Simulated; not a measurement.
# Dielectric function and optical constants of RbS3I (model structure), part 2 of 3

Wanted: where RbS3I (model structure) starts to absorb, how strongly, and its refractive index. The cell was made here by substitution or stacking, whether or not such a phase is known. It was built so: All K replaced by Rb and O replaced by S in the R3m structure of KIO3.

DFT, PBE, plane-wave PAW, default files, scalar-relativistic, independent-particle optical response without local fields.

So far: The structure; Relaxation. The relaxed cell has a = 7.241, c = 11.313 Å (conventional setting).

## 3. Ground state and bands

First the ground state: is it a metal or has it a gap?

This step: DFT, PBE, plane-wave PAW, default files, scalar-relativistic, ground state.

Input file input.yaml:

```yaml
crystal:
  lattice:
    - [3.6202729712, 2.0901655745, 3.7708490357]
    - [-3.6202729712, 2.0901655745, 3.7708490357]
    - [0.0, -4.1803311489, 3.7708490357]
  atoms:
    - { symbol: I, position: [0.4828534355, 0.4828534355, 0.4828534355] }
    - { symbol: Rb, position: [0.0035695413, 0.0035695413, 0.0035695413] }
    - { symbol: S, position: [0.058937576, 0.5797697236, 0.5797697236] }
    - { symbol: S, position: [0.5797697236, 0.5797697236, 0.058937576] }
    - { symbol: S, position: [0.5797697236, 0.058937576, 0.5797697236] }
kpoints:
  mp_grid: { grid: [4, 4, 4] }
  band_path:
    path:
      - [[0.0, 0.0, 0.0], [0.5, 0.0, 0.0], [0.5, 0.37149585, -0.37149585]]
      - [[0.62850415, 0.5, 0.37149585], [0.5, 0.5, 0.5], [0.0, 0.0, 0.0], [0.43574792, 0.0, -0.43574792]]
      - [[0.56425208, 0.43574792, 0.0], [0.5, 0.5, 0.0], [0.56425208, 0.56425208, 0.37149585], [0.5, 0.5, 0.5]]
      - [[0.5, 0.0, 0.0], [0.62850415, 0.43574792, 0.43574792]]
    npoints: 6
scf:
  occupations: { method: fermi_dirac, width: 0.05 }
  n_extra_bands: 9
hamiltonian:
  xc: pbe
  pseudopotentials: { kind: paw }
output:
  forces: true
  stress: true
  populations: true
  write_bands: true
  write_density: true
  write_potential: true
  elf: true
  volumetric_format: npy
```

Started as:

```
$ dft run input.yaml --threads 4 --pin off --max-ram 8192MiB --backend cpu --events-out ev --progress --plain --runs-dir out
```

Numbers of over 12 decimals in the logs are rounded to 6 here.

What it wrote:

```text
[...]
Crystal: 5 atoms, lattice volume = 171.203 Å³
Basis set: ecut = 420 eV, 3373 PW (Γ), exchange–correlation on 80×80×80 points (8 copies of the dense FFT grid, shifted against one another)
Bands: 31, of which v1, the nominal top of the filled ones, is band 22 counted from 1 (21 counted from 0)
Symmetry: 6 space group operations
[...]
k-points: 13 of 64 (time reversal used)
[...]
SCF iter   1: F=—  HF=-13486.332457 eV  |F-HF|=—  |Δ(HF+E_count)|=         —  Δρ=2.04e-3  dr2=6.84e-3  ethr=1.77e-3  ⟨swp⟩=7.7  Hψ=2363  notcnv=0  defer=10
[...]
SCF iter   7: F=-13486.332562 eV  HF=-13486.332562 eV  |F-HF|=1.51e-8  |Δ(HF+E_count)|=   3.55e-8  Δρ=3.46e-6  dr2=2.88e-8  ethr=2.27e-10  ⟨swp⟩=18.0  Hψ=3532  notcnv=0
SCF 1 converged in 7 iterations: F = -13486.332562 eV  dr2 = 2.88e-8
[...]
NSCF: frozen V_eff on 58 k-points
SCF converged after 7 iterations
Free energy (F): -13486.332562 eV
[...]
Internal energy: -13486.332256 eV  (E = F + TS)
E sigma→0 (E₀):  -13486.332409 eV
Entropy (-TS):   -0.000306 eV (-0.061 meV/atom)
Fermi energy:    3.443718 eV
[...]
--- Forces (eV/Å), atoms counted from 1 ---
  atom   1  I      0.00000000    -0.00000000    -0.01086379
  atom   2  Rb     0.00000000     0.00000000     0.00045918
  atom   3  S     -0.00010767    -0.00006216     0.00347054
  atom   4  S      0.00000000     0.00012432     0.00347054
  atom   5  S      0.00010767    -0.00006216     0.00347054
  max |Σ_I F_I| component: 7.00e-6 eV/Å
--- Stress (GPa, compression-positive) ---
        0.000347       0.000000      -0.000000
        0.000000       0.000347      -0.000000
        0.000000      -0.000000      -0.010621
  P = ⅓ Tr σ = -0.0033 GPa (-0.033 kbar)
--- Band table (eV; the first three rows and the last of 13) ---
  k-point 0: bands = [... 18 lower, 2.2102, 2.5125, 2.5125, 2.9851, 4.3992, 6.2401, 6.2401, 7.0397, ... 5 higher]
  k-point 1: bands = [... 18 lower, 2.0430, 2.3099, 2.3757, 2.7627, 4.9459, 5.8660, 6.5749, 7.6706, ... 5 higher]
  k-point 2: bands = [... 18 lower, 2.0178, 2.1319, 2.5447, 2.6516, 5.1737, 5.4266, 6.8534, 8.4895, ... 5 higher]
  k-point 12: bands = [... 18 lower, 2.5762, 2.9786, 2.9786, 3.2138, 3.6483, 4.7340, 4.7340, 8.0986, ... 5 higher]
--- Löwdin populations: 5 sites ---
  site symbol       q [e]
     0      I     15.6989
     1     Rb      8.2686
     2      S      6.5613
     3      S      6.5613
     4      S      6.5613
  spilling = 0.007919 (of n_electrons = 44.000000)
```

Run time: 2.9 s. Hardware: 4 threads of Intel Xeon 6975P-C (Granite Rapids), shared host; peak memory 0.56 GiB; 11 s of CPU time.

Read-outs, printed or worked out from the files:

| Property | Result |
| --- | --- |
| free energy | -13486.3326 eV |
| Fermi energy | 3.444 eV |
| gap by band count | 0.4345 eV |
| electrons | 44 |
| symmetry operations | 6 |
| pressure | -0.003309 GPa |
| volume | 171.2 Å³ |
| gap on the path | 0.4345 eV |
| least direct gap on the path | 0.4345 eV |

There is a gap, 0.43 eV on the path, so no carriers' term is needed. The cell is left with a pressure of 0.0 GPa and forces up to 0.01 eV/Å after its relaxation.

Electronic bands along the path, in eV, zero at the Fermi level; v1 is the highest filled band, c1 the lowest empty one:

| point | v4 | v3 | v2 | v1 | c1 | c2 | c3 | c4 |
| --- | --- | --- | --- | --- | --- | --- | --- | --- |
| Γ | -1.23 | -0.93 | -0.93 | -0.46 | 0.96 | 2.80 | 2.80 | 3.60 |
| halfway | -1.40 | -1.13 | -1.07 | -0.68 | 1.50 | 2.42 | 3.13 | 4.23 |
| L | -1.43 | -1.31 | -0.90 | -0.79 | 1.73 | 1.98 | 3.41 | 5.05 |
| halfway | -1.38 | -1.16 | -0.97 | -0.76 | 1.53 | 2.40 | 2.75 | 5.25 |
| B1 | -0.94 | -0.77 | -0.54 | -0.50 | 0.63 | 1.67 | 1.78 | 4.93 |
| jump to B | -0.94 | -0.77 | -0.54 | -0.50 | 0.63 | 1.67 | 1.78 | 4.93 |
| halfway | -0.84 | -0.61 | -0.48 | -0.31 | 0.34 | 1.40 | 1.43 | 4.73 |
| Z | -0.87 | -0.47 | -0.47 | -0.23 | 0.20 | 1.29 | 1.29 | 4.66 |
| halfway | -1.35 | -0.77 | -0.77 | -0.35 | 0.82 | 2.19 | 2.19 | 4.78 |
| Γ | -1.23 | -0.93 | -0.93 | -0.46 | 0.96 | 2.80 | 2.80 | 3.60 |
| halfway | -1.35 | -1.16 | -1.02 | -0.93 | 1.92 | 2.35 | 3.09 | 4.55 |
| X | -1.49 | -1.23 | -0.83 | -0.50 | 1.13 | 2.00 | 2.86 | 5.58 |
| jump to Q | -1.49 | -1.23 | -0.83 | -0.50 | 1.13 | 2.00 | 2.86 | 5.58 |
| halfway | -1.52 | -1.20 | -0.82 | -0.42 | 1.01 | 1.94 | 2.87 | 5.63 |
| F | -1.53 | -1.19 | -0.82 | -0.39 | 0.97 | 1.92 | 2.88 | 5.64 |
| halfway | -1.31 | -0.92 | -0.81 | -0.40 | 0.85 | 1.81 | 2.49 | 5.34 |
| P1 | -0.90 | -0.74 | -0.56 | -0.40 | 0.53 | 1.57 | 1.69 | 4.87 |
| halfway | -0.85 | -0.58 | -0.48 | -0.29 | 0.31 | 1.37 | 1.40 | 4.71 |
| Z | -0.87 | -0.47 | -0.47 | -0.23 | 0.20 | 1.29 | 1.29 | 4.66 |
| jump to L | -1.43 | -1.31 | -0.90 | -0.79 | 1.73 | 1.98 | 3.41 | 5.05 |
| halfway | -1.36 | -0.88 | -0.85 | -0.67 | 1.29 | 2.00 | 2.70 | 5.19 |
| P | -0.90 | -0.74 | -0.56 | -0.40 | 0.53 | 1.57 | 1.69 | 4.87 |

Electrostatic potential energy in the ac plane of the cell as run, not the conventional one, at fractional y = 0.580, with atoms of S within 0.2 Å of it. With pseudopotentials it is smooth inside the atoms' cores, unlike the true potential.

Ten even steps from '0' (-32 eV) to '9' (9 eV), each cell a mean:
```
9999999730158999
9999999986689999
9999999999999999
8899999999999998
2368988889999985
0006876568999961
1103753335899960
0004643443689983
4236743543589997
8888863333689999
9999986445789999
9999998767899999
9999998643689999
9999998300069999
9999998201038999
9999998401028999
```
Atoms in or near the plane, at fractional coordinates: S at (0.06, 0.58), S at (0.58, 0.06).

ELF in the ac plane of the cell as run, not the conventional one, at fractional y = 0.580, with atoms of S within 0.2 Å of it. It is the smooth field of the valence electrons, not physical close to the nuclei.

Ten even steps from '_' (0.00) to '@' (0.91), each cell a mean:
```
__________==%%@@@@%%##@@%%++..__
--==::____..==##%%%%%%##++::__..
##%%**--______::--====--..__::++
@@@@%%**::..........______..++%%
@@@@@@##==--==++++--..____--##@@
====####++++**##%%%%++..__==%%##
::__--##**++**##%%%%%%--..==%%%%
##==++##**++++++**%%%%++..--%%@@
@@@@%%##**++++==++####++..::##@@
@@@@%%**++++++++++****==..__==%%
####++--::==++++++++++--..__..==
::--::____::++******++==::______
__________--**##########**--____
________::++%%%%++--##@@%%**::__
________--##@@@@==__==@@@@%%==__
________::##@@@@##::==@@@@##--__
```
Atoms in or near the plane, at fractional coordinates: S at (0.06, 0.58), S at (0.58, 0.06).

## 4. Spectrum

With the density converged, the vertical transitions are summed over the zone.

This step: DFT, PBE, plane-wave PAW, default files, scalar-relativistic, independent-particle optical response without local fields.

input.yaml, the sections that differ from step 3:

```yaml
kpoints:
  mp_grid: { grid: [4, 4, 4] }
scf:
  occupations: { method: fixed }
output:
  optics:
    e_range: [0, 22]
    de: 0.05
    sigma: 0.15
    nscf_kmesh: { grid: [6, 6, 6] }
    bands: { spectra_wanted_up_to: 22 }
# crystal, hamiltonian: as in step 3
```

What it wrote:

```text
[...]
Crystal: 5 atoms, lattice volume = 171.203 Å³
Basis set: ecut = 420 eV, 3373 PW (Γ)
Bands: 27, of which v1, the nominal top of the filled ones, is band 22 counted from 1 (21 counted from 0)
Symmetry: 6 space group operations
[...]
k-points: 13 of 64 (time reversal used)
[...]
SCF iter   1: F=—  HF=-13486.332851 eV  |F-HF|=—  |Δ(HF+E_count)|=         —  Δρ=2.03e-3  dr2=6.59e-3  ethr=1.77e-3  ⟨swp⟩=5.5  Hψ=1553  notcnv=0  defer=32
[...]
SCF iter  11: F=-13486.332702 eV  HF=-13486.332702 eV  |F-HF|=5.46e-12  |Δ(HF+E_count)|=  1.82e-11  Δρ=1.84e-8  dr2=1.02e-12  ethr=1.00e-12  ⟨swp⟩=13.2  Hψ=1632  notcnv=0
SCF 1 converged in 11 iterations: F = -13486.332702 eV  dr2 = 1.02e-12
[...]
output.optics: what the bands over the 101 summed would add to eps1, eps2 and the energy-loss function is held between a lower and an upper bound (6 Lanczos steps). eps1, eps2 and their loss function (loss_summed_bands) are given on every row as the summed bands alone make them. Along an axis, on a row where the two bounds hold the loss function to about 1 % of the greater of itself and 0.5 % of |1/eps|, its cell (loss_completed) is given, with the completed eps1 and eps2 that it is formed of (a cell that is left empty reads nan in the table and null in the record). The two bounds hold it so along every axis on all 441 rows up to 22.000 eV. [rest of the remark cut]
SCF converged after 11 iterations
Free energy (F): -13486.332702 eV
[...]
Internal energy: -13486.332702 eV  (E = F + TS)
E sigma→0 (E₀):  -13486.332702 eV
Fermi energy:    3.214044 eV
[...]
--- Band table (eV; the first three rows and the last of 13) ---
  k-point 0: bands = [... 18 lower, 2.2103, 2.5126, 2.5126, 2.9853, 4.3991, 6.2401, 6.2401, 7.0399, ... 1 higher]
  k-point 1: bands = [... 18 lower, 2.0431, 2.3100, 2.3758, 2.7629, 4.9458, 5.8660, 6.5749, 7.6708, ... 1 higher]
  k-point 2: bands = [... 18 lower, 2.0179, 2.1320, 2.5448, 2.6518, 5.1737, 5.4265, 6.8534, 8.4897, ... 1 higher]
  k-point 12: bands = [... 18 lower, 2.5762, 2.9787, 2.9787, 3.2140, 3.6482, 4.7340, 4.7340, 8.0987, ... 1 higher]
```

Wall time 29 s (4 threads); peak memory 1.7 GiB.

Numbers from this step:

| Item | Value |
| --- | --- |
| electronic dielectric constant ε∞, mean over x, y and z (by symmetry where fewer were run) | 8.603 |
| absorption onset, first axis (α over 10⁴ cm⁻¹, or the direct gap if that lies higher) | 0.6615 eV |
| main peak of Im epsilon, first axis | 2.521 eV |
| photocurrent from vertical transitions in a film 500 nm thick on a perfect mirror (two passes), AM1.5G, no front reflection, all carriers collected | 61.57 mA/cm² |
| least direct gap on the mesh | 0.4342 eV |
| bands summed | 101 |
| spectra valid up to | 28.70 eV |
| program's estimate of the k-sum error in Im epsilon | 0.12 % |
| electrons in the f-sum | 38.00 |

The Im ε by photon energy; read off at these points:

| photon energy (eV) | E ∥ x or y | E ∥ z |
| --- | --- | --- |
| 0.00 | 0 | 0 |
| 0.50 | 0.128 | 0.00111 |
| 1.00 | 3.54 | 0.311 |
| 1.50 | 6.75 | 1.43 |
| 2.00 | 9.64 | 2.47 |
| 2.50 | 10.8 | 3.37 |
| 3.00 | 7.62 | 2.27 |
| 3.50 | 4.59 | 1.65 |
| 4.00 | 2.93 | 0.849 |
| 4.50 | 1.28 | 0.560 |
| 5.00 | 0.643 | 0.607 |
| 5.50 | 1.91 | 2.12 |
| 6.00 | 3.79 | 3.63 |
| 6.50 | 5.58 | 3.31 |
| 7.00 | 8.45 | 6.71 |
| 7.15 | 8.03 | 7.20 |
| 7.50 | 5.44 | 5.08 |
| 8.00 | 4.05 | 3.70 |
| 8.50 | 3.73 | 2.86 |
| 9.00 | 2.68 | 2.13 |
| 9.50 | 1.75 | 2.73 |
| 10.00 | 1.80 | 2.40 |
| 10.50 | 1.50 | 2.65 |
| 11.00 | 1.10 | 2.55 |
| 11.50 | 1.17 | 2.20 |
| 12.00 | 1.25 | 2.12 |
| 12.50 | 1.26 | 2.17 |
| 13.00 | 0.917 | 1.67 |
| 13.50 | 0.793 | 1.59 |
| 14.00 | 0.677 | 1.19 |
| 14.50 | 0.600 | 0.999 |
| 15.00 | 0.626 | 1.05 |
| 15.50 | 0.642 | 0.934 |
| 16.00 | 1.01 | 0.845 |
| 16.50 | 1.18 | 0.956 |
| 17.00 | 1.05 | 0.77 |
| 17.50 | 1.18 | 0.990 |
| 18.00 | 0.969 | 1.23 |
| 18.50 | 0.890 | 0.918 |
| 19.00 | 0.752 | 0.757 |
| 19.50 | 0.583 | 0.809 |
| 20.00 | 0.406 | 0.572 |
| 20.50 | 0.384 | 0.281 |
| 21.00 | 0.352 | 0.298 |
| 21.50 | 0.284 | 0.377 |
| 22.00 | 0.257 | 0.315 |

The Re ε by photon energy:

| photon energy (eV) | E ∥ x or y | E ∥ z |
| --- | --- | --- |
| 0 | 10.4 | 4.99 |
| 1 | 12.2 | 5.92 |
| 2 | 8.19 | 4.90 |
| 3 | 0.230 | 2.68 |
| 4 | 0.101 | 2.90 |
| 5 | 2.97 | 4.68 |
| 6 | 4.72 | 4.20 |
| 7 | 2.11 | 4.36 |
| 8 | -0.877 | 0.196 |
| 9 | -1.44 | 0.881 |
| 10 | -0.479 | 0.704 |
| 11 | -0.154 | 0.473 |
| 12 | -0.00624 | 0.394 |
| 13 | -0.0719 | -0.107 |
| 14 | 0.140 | -0.192 |
| 15 | 0.493 | 0.243 |
| 16 | 0.704 | 0.332 |
| 17 | 0.528 | 0.411 |
| 18 | 0.237 | 0.448 |
| 19 | 0.0166 | 0.0964 |
| 20 | 0.139 | -0.0543 |
| 21 | 0.216 | 0.270 |
| 22 | 0.306 | 0.250 |

The loss function −Im 1/ε at q → 0 has structure finer than the step of the table below, so its rows give means over 0.5 eV, whole bins alone (the curve runs from 0 to 22 eV). Peaks (eV: height): E ∥ x or y 4.45: 0.582, 14.15: 1.48, 19.80: 2.45; E ∥ z 16.75: 1.17, 20.45: 3.35.

Loss function −Im 1/ε at q → 0 against energy loss; means over each step:

| energy loss (eV) | E ∥ x or y | E ∥ z |
| --- | --- | --- |
| 0.5 | 0.00279 | 2.2e-4 |
| 1.0 | 0.0213 | 0.0126 |
| 1.5 | 0.0392 | 0.0429 |
| 2.0 | 0.0594 | 0.0777 |
| 2.5 | 0.0819 | 0.125 |
| 3.0 | 0.129 | 0.179 |
| 3.5 | 0.208 | 0.161 |
| 4.0 | 0.339 | 0.105 |
| 4.5 | 0.449 | 0.0508 |
| 5.0 | 0.0883 | 0.0277 |
| 5.5 | 0.0742 | 0.0593 |
| 6.0 | 0.102 | 0.111 |
| 6.5 | 0.103 | 0.0936 |
| 7.0 | 0.116 | 0.109 |
| 7.5 | 0.173 | 0.197 |
| 8.0 | 0.233 | 0.280 |
| 8.5 | 0.252 | 0.366 |
| 9.0 | 0.296 | 0.403 |
| 9.5 | 0.449 | 0.295 |
| 10.0 | 0.529 | 0.364 |
| 10.5 | 0.597 | 0.342 |
| 11.0 | 0.840 | 0.377 |
| 11.5 | 0.812 | 0.437 |
| 12.0 | 0.787 | 0.457 |
| 12.5 | 0.815 | 0.474 |
| 13.0 | 1.07 | 0.600 |
| 13.5 | 1.25 | 0.635 |
| 14.0 | 1.41 | 0.812 |
| 14.5 | 1.24 | 0.999 |
| 15.0 | 0.991 | 0.944 |
| 15.5 | 0.672 | 1.06 |
| 16.0 | 0.641 | 1.03 |
| 16.5 | 0.750 | 1.00 |
| 17.0 | 0.811 | 1.03 |
| 17.5 | 0.811 | 0.795 |
| 18.0 | 0.950 | 0.728 |
| 18.5 | 1.08 | 1.06 |
| 19.0 | 1.31 | 1.26 |
| 19.5 | 1.77 | 1.28 |
| 20.0 | 2.26 | 1.87 |
| 20.5 | 2.05 | 3.00 |
| 21.0 | 2.08 | 1.92 |
| 21.5 | 1.77 | 1.66 |

The reflectivity at normal incidence has structure finer than the step of the table below, so its rows give means over 0.5 eV, whole bins alone (the curve runs from 0 to 22 eV). Peaks (eV: height): E ∥ x or y 2.65: 38.9, 7.40: 39.2, 9.20: 39.4, 12.75: 21.8, 19.60: 22.2; E ∥ z 5.85: 20.3, 7.30: 32.3, 11.35: 20.4, 12.65: 23.3, 13.85: 22.6, 18.40: 19.5, 20.25: 27.2.

The reflectivity at normal incidence by photon energy; means over each step:

| photon energy (eV) | E ∥ x or y (%) | E ∥ z (%) |
| --- | --- | --- |
| 0.5 | 29.9 | 15.1 |
| 1.0 | 32.3 | 17.3 |
| 1.5 | 33.8 | 18.0 |
| 2.0 | 35.6 | 18.0 |
| 2.5 | 37.8 | 17.9 |
| 3.0 | 37.2 | 12.6 |
| 3.5 | 32.3 | 9.78 |
| 4.0 | 23.4 | 8.06 |
| 4.5 | 9.23 | 9.22 |
| 5.0 | 7.62 | 13.7 |
| 5.5 | 15.8 | 18.2 |
| 6.0 | 20.4 | 18.8 |
| 6.5 | 25.6 | 19.7 |
| 7.0 | 34.8 | 28.4 |
| 7.5 | 37.9 | 30.1 |
| 8.0 | 34.2 | 24.7 |
| 8.5 | 34.8 | 20.6 |
| 9.0 | 38.4 | 13.3 |
| 9.5 | 34.1 | 15.1 |
| 10.0 | 27.1 | 16.6 |
| 10.5 | 28.7 | 16.7 |
| 11.0 | 21.7 | 18.8 |
| 11.5 | 17.1 | 19.3 |
| 12.0 | 17.3 | 17.6 |
| 12.5 | 19.2 | 21.8 |
| 13.0 | 19.2 | 20.3 |
| 13.5 | 16.3 | 20.4 |
| 14.0 | 13.0 | 21.3 |
| 14.5 | 7.80 | 16.5 |
| 15.0 | 5.50 | 13.1 |
| 15.5 | 3.41 | 13.6 |
| 16.0 | 5.76 | 9.88 |
| 16.5 | 8.99 | 11.0 |
| 17.0 | 8.27 | 8.03 |
| 17.5 | 10.8 | 7.41 |
| 18.0 | 12.2 | 11.3 |
| 18.5 | 14.8 | 18.3 |
| 19.0 | 16.8 | 14.5 |
| 19.5 | 20.6 | 19.5 |
| 20.0 | 15.5 | 22.8 |
| 20.5 | 12.1 | 20.1 |
| 21.0 | 11.5 | 9.95 |
| 21.5 | 9.05 | 8.67 |

Refractive index n and extinction k against photon energy:

| photon energy (eV) | n, E ∥ x or y | k, E ∥ x or y | n, E ∥ z | k, E ∥ z |
| --- | --- | --- | --- | --- |
| 0 | 3.23 | 0 | 2.23 | 0 |
| 1 | 3.53 | 0.502 | 2.43 | 0.0640 |
| 2 | 3.23 | 1.49 | 2.28 | 0.542 |
| 3 | 1.98 | 1.92 | 1.76 | 0.644 |
| 4 | 1.23 | 1.19 | 1.72 | 0.247 |
| 5 | 1.73 | 0.185 | 2.17 | 0.140 |
| 6 | 2.32 | 0.817 | 2.21 | 0.822 |
| 7 | 2.33 | 1.82 | 2.49 | 1.35 |
| 8 | 1.28 | 1.58 | 1.40 | 1.33 |
| 9 | 0.896 | 1.50 | 1.26 | 0.844 |
| 10 | 0.833 | 1.08 | 1.27 | 0.948 |
| 11 | 0.690 | 0.794 | 1.24 | 1.03 |
| 12 | 0.789 | 0.792 | 1.13 | 0.938 |
| 13 | 0.651 | 0.704 | 0.886 | 0.944 |
| 14 | 0.644 | 0.525 | 0.710 | 0.835 |
| 15 | 0.803 | 0.390 | 0.813 | 0.646 |
| 16 | 0.985 | 0.515 | 0.787 | 0.537 |
| 17 | 0.922 | 0.568 | 0.801 | 0.481 |
| 18 | 0.786 | 0.617 | 0.937 | 0.656 |
| 19 | 0.620 | 0.606 | 0.655 | 0.577 |
| 20 | 0.533 | 0.381 | 0.510 | 0.561 |
| 21 | 0.560 | 0.314 | 0.580 | 0.257 |
| 22 | 0.594 | 0.216 | 0.571 | 0.276 |

At chosen wavelengths:

| wavelength (nm) | n xy | k xy | R (%) xy | 1/α xy | n z | k z | R (%) z | 1/α z |
| --- | --- | --- | --- | --- | --- | --- | --- | --- |
| 1550 | 3.58 | 0.338 | 32.1 | 365 nm | 2.34 | 0.011 | 16.1 | 11 µm |
| 800 | 3.45 | 1.004 | 33.6 | 63 nm | 2.42 | 0.310 | 17.9 | 205 nm |
| 532 | 3.00 | 1.697 | 36.4 | 25 nm | 2.28 | 0.672 | 18.6 | 63 nm |
| 405 | 1.93 | 1.878 | 36.3 | 17 nm | 1.75 | 0.613 | 11.8 | 53 nm |
| 308 | 1.23 | 1.170 | 22.4 | 21 nm | 1.73 | 0.241 | 7.9 | 102 nm |
| 248 | 1.73 | 0.185 | 7.6 | 106 nm | 2.17 | 0.140 | 13.7 | 141 nm |
| 193 | 2.47 | 1.018 | 24.4 | 15 nm | 2.31 | 0.628 | 18.6 | 24 nm |

Rows near the edge hang on the gap, which this functional as a rule makes too small, and phonon-assisted absorption is left out.

A polished face would reflect 30 % of daylight and look grey (CIE x = 0.308, y = 0.327 under D65).

The f-sum over the summed bands holds 38.0 of the cell's 44 electrons outside the frozen cores, 14 of which lie in bands more than 12 eV below the Fermi level, whose transitions come at higher energies. Up to 22 eV the strength has a mean oscillator energy of 4.9 eV, well above the main peak, so higher transitions carry much of it.

(Continued in part 3 of 3.)

[Logs are printed without paths, hosts, clocks, repeated set-up lines and the standing remarks that a program may print on its own settings, such as how far it seeks lower states.]

[Hosts, paths, dates, database ids (printed as entryN), source tags and the programs' standing remarks are cut or masked in the printed files.]
